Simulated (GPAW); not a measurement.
**Optical spectrum of CsPbBr3, level by level**

Aim: to see which settings the spectrum of CsPbBr3 depends on, and what each costs.

Program: GPAW 26.7.0. Level of theory: DFT, PBE, plane-wave PAW (GPAW data sets), scalar-relativistic, RPA, optical limit. Results are calculated unless marked as measured.

This is a report of a sequence of runs, with most program output left out.

## (1) The starting structure

The structure is cubic, space group Pm-3m (No. 221). Conventional cell: a = 5.870 Å, b = 5.870 Å, c = 5.870 Å, α = 90.00°, β = 90.00°, γ = 90.00°. Nearest to Pb lie 6 Br at 2.94 Å. Cs has 12 Br at 4.15 Å nearest. Nearest to Br lie 2 Pb at 2.94 Å and 4 Cs at 4.15 Å. Farther neighbours and most contacts between anions are not listed.

## (2) Ground state

First the ground state: is it a metal or has it a gap?

This step: DFT, PBE, plane-wave PAW (GPAW data sets), scalar-relativistic, ground state (GPAW 26.7.0).

File gs.py:

```python
from ase import Atoms
from ase.dft.bandgap import bandgap
from gpaw import GPAW, PW, FermiDirac

atoms = Atoms(['Pb', 'Cs', 'Br', 'Br', 'Br'],
              cell=[[5.870000000000, 0.000000000000, 0.000000000000],
                    [0.000000000000, 5.870000000000, 0.000000000000],
                    [0.000000000000, 0.000000000000, 5.870000000000]],
              scaled_positions=[[0.500000000000, 0.500000000000, 0.500000000000],
                                [0.000000000000, 0.000000000000, 0.000000000000],
                                [0.500000000000, 0.500000000000, 0.000000000000],
                                [0.500000000000, 0.000000000000, 0.500000000000],
                                [0.000000000000, 0.500000000000, 0.500000000000]],
              pbc=[True, True, True])
atoms.calc = GPAW(mode=PW(500), xc='PBE', kpts={'size': (4, 4, 4), 'gamma': True},
                  occupations=FermiDirac(0.05), maxiter=150, txt='gs.txt')
print('energy (eV)', atoms.get_potential_energy())
print('Fermi level (eV)', atoms.calc.get_fermi_level())
print('valence electrons', atoms.calc.get_number_of_electrons())
print('gap (eV)', bandgap(atoms.calc, output=None)[0])
print('direct gap (eV)', bandgap(atoms.calc, direct=True, output=None)[0])
atoms.calc.write('gs.gpw')
```

Launch:

```bash
> OMP_NUM_THREADS=1 python gs.py
```

Wall time 17 s (1 thread of Arm Neoverse V2, shared host); peak memory 0.21 GiB.

This step gave:

```
energy                 : -15.94 eV
Fermi energy           : 3.401 eV
gap on the k-mesh      : 1.466 eV
direct gap on the mesh : 1.466 eV
electrons              : 44
```

There is a gap, 1.47 eV on this mesh (points off the mesh can give less), so no carriers' term is needed.

## (3) Bands for the response

The response needs many more empty bands than the density does.

This step: DFT, PBE, plane-wave PAW (GPAW data sets), scalar-relativistic, bands at fixed density (GPAW 26.7.0).

File nscf.py:

```python
from ase.dft.bandgap import bandgap
from gpaw import GPAW, FermiDirac

calc = GPAW('gs.gpw').fixed_density(kpts={'size': (6, 6, 6), 'gamma': True}, nbands=92, convergence={'bands': 86},
                                    occupations=FermiDirac(0.001), txt='nscf.txt')
print('gap (eV)', bandgap(calc, output=None)[0])
print('direct gap (eV)', bandgap(calc, direct=True, output=None)[0])
print('top band over the Fermi level (eV)', min(calc.get_eigenvalues(kpt=k)[85] for k in range(len(calc.get_ibz_k_points()))) - calc.get_fermi_level())
calc.write('full.gpw', mode='all')
```

Launch:

```bash
> OMP_NUM_THREADS=1 python nscf.py
```

The job ended after 6.5 min (1 thread; peak memory 0.39 GiB).

## (4) Dielectric function, RPA

Local fields let the induced charge screen the field inside the cell, which as a rule lowers ε, most along directions where the density is uneven.

This step: DFT, PBE, plane-wave PAW (GPAW data sets), scalar-relativistic, RPA, optical limit (GPAW 26.7.0).

File df.py:

```python
from gpaw.response.df import DielectricFunction

df = DielectricFunction('full.gpw', frequencies={'type': 'nonlinear', 'domega0': 0.03, 'omega2': 8},
                        ecut=60,
                        eta=0.15,
                        nbands=86,
                        txt='df.txt')
for direction in ['x']:
    df.get_dielectric_function(xc='RPA', direction=direction, filename=f'df_{direction}.csv')
```

Launch:

```bash
> OMP_NUM_THREADS=1 python df.py
```

Wall time 36 s (1 thread); peak memory 1.1 GiB.

Numbers from this step:

- electronic dielectric constant ε∞, mean over x, y and z (by symmetry where fewer were run): 4.899
- main peak of Im epsilon, first axis: 3.114 eV

The Im ε, E ∥ x has structure finer than the step of the table below, so its rows give means over 0.5 eV, whole bins alone (the curve runs from 0 to 21.9 eV). Peaks (eV: height): 2.02: 2.75, 2.59: 4.66, 3.10: 5.12, 3.81: 4.40, 6.23: 2.35, 7.38: 2.54, 10.17: 2.10.

Values under the direct gap are tails of Lorentzian lines. The Im ε, E ∥ x by photon energy; means over each step:

```tsv
photon energy (eV)	Im ε, E ∥ x
0.5	0.0639
1.0	0.226
1.5	0.907
2.0	1.96
2.5	3.29
3.0	4.03
3.5	3.75
4.0	3.68
4.5	3.25
5.0	2.96
5.5	2.22
6.0	1.97
6.5	1.97
7.0	1.91
7.5	2.36
8.0	1.83
8.5	1.50
9.0	1.25
9.5	1.44
10.0	1.81
10.5	1.67
11.0	1.35
11.5	1.24
12.0	1.18
12.5	1.07
13.0	1.04
13.5	1.18
14.0	1.18
14.5	1.16
15.0	1.26
15.5	1.07
16.0	0.855
16.5	0.942
17.0	0.828
17.5	0.763
18.0	0.691
18.5	0.582
19.0	0.536
19.5	0.555
20.0	0.602
20.5	0.531
21.0	0.596
21.5	0.651
```

## (5) ALDA kernel

The adiabatic LDA kernel adds short-range exchange and correlation to the response; in crystals it binds no excitons.

This step: DFT, PBE, plane-wave PAW (GPAW data sets), scalar-relativistic, linear-response TDDFT with the ALDA kernel, optical limit (GPAW 26.7.0).

Changes to df.py since step 4:

```diff
@@ -8,2 +8,2 @@
 for direction in ['x']:
-    df.get_dielectric_function(xc='RPA', direction=direction, filename=f'df_{direction}.csv')
+    df.get_dielectric_function(xc='ALDA', direction=direction, filename=f'df_{direction}.csv')
```

Launch:

```bash
> OMP_NUM_THREADS=1 python df.py
```

Wall time 53 s (1 thread); peak memory 2.8 GiB.

Read-outs, printed or worked out from the files:

- electronic dielectric constant ε∞, mean over x, y and z (by symmetry where fewer were run): 5.148
- main peak of Im epsilon, first axis: 3.108 eV

The Im ε has structure finer than the step of the table below, so its rows give means over 1 eV, whole bins alone (the curve runs from 0 to 21.9 eV). Peaks (eV: height): base run 2.0: 2.75, 2.6: 4.66, 3.1: 5.12, 3.8: 4.40, 6.2: 2.35, 7.4: 2.54, 10.2: 2.10; ALDA kernel 2.0: 2.92, 2.6: 4.97, 3.1: 5.45, 3.8: 4.69, 6.2: 2.64, 7.3: 2.91, 10.1: 2.36.

The runs together. The Im ε by photon energy; means over each step:

```tsv
photon energy (eV)	base run	ALDA kernel
1	0.349	0.367
2	1.82	1.95
3	3.95	4.19
4	3.68	3.90
5	2.85	2.98
6	2.03	2.21
7	2.03	2.37
8	1.87	1.95
9	1.33	1.39
10	1.71	1.91
11	1.37	1.45
12	1.17	1.32
13	1.07	1.28
14	1.19	1.37
15	1.21	1.30
16	0.910	0.940
17	0.844	0.830
18	0.685	0.643
19	0.544	0.544
20	0.579	0.598
21	0.590	0.624
```

ε∞ goes from 4.90 to 5.15 and the main peak stays at 3.11 eV, at about the same cost with the bands' step included (this step alone took 53 s, against 36 s).

## (6) Summary of results

| Property | Result |
| --- | --- |
| electronic dielectric constant ε∞, mean over x, y and z (by symmetry where fewer were run) (RPA) | 4.90 |
| main peak of Im epsilon, first axis | 3.11 eV |

In words: ε∞ moves in “ALDA kernel” (+5 %). On the mesh the gap is 1.47 eV and the least direct gap 1.47 eV. In the base spectrum excitons and phonon-assisted transitions are missing; PBE gaps are as a rule too small, which pulls the onset down and ε∞ up, while the missing spin-orbit coupling works the other way with such heavy atoms. Spin-orbit coupling is left out although heavy atoms are present. The sum runs over mesh points, so small or evenly spaced maxima can still be ripples of the mesh.

[Machine, clock and banner lines and Python warnings are left out of the logs.]

[Logs are printed without paths, hosts, clocks, repeated set-up lines and the standing remarks that a program may print on its own settings, such as how far it seeks lower states.]

[Hosts, paths, dates, database ids (printed as entryN), source tags and the programs' standing remarks are cut or masked in the printed files.]
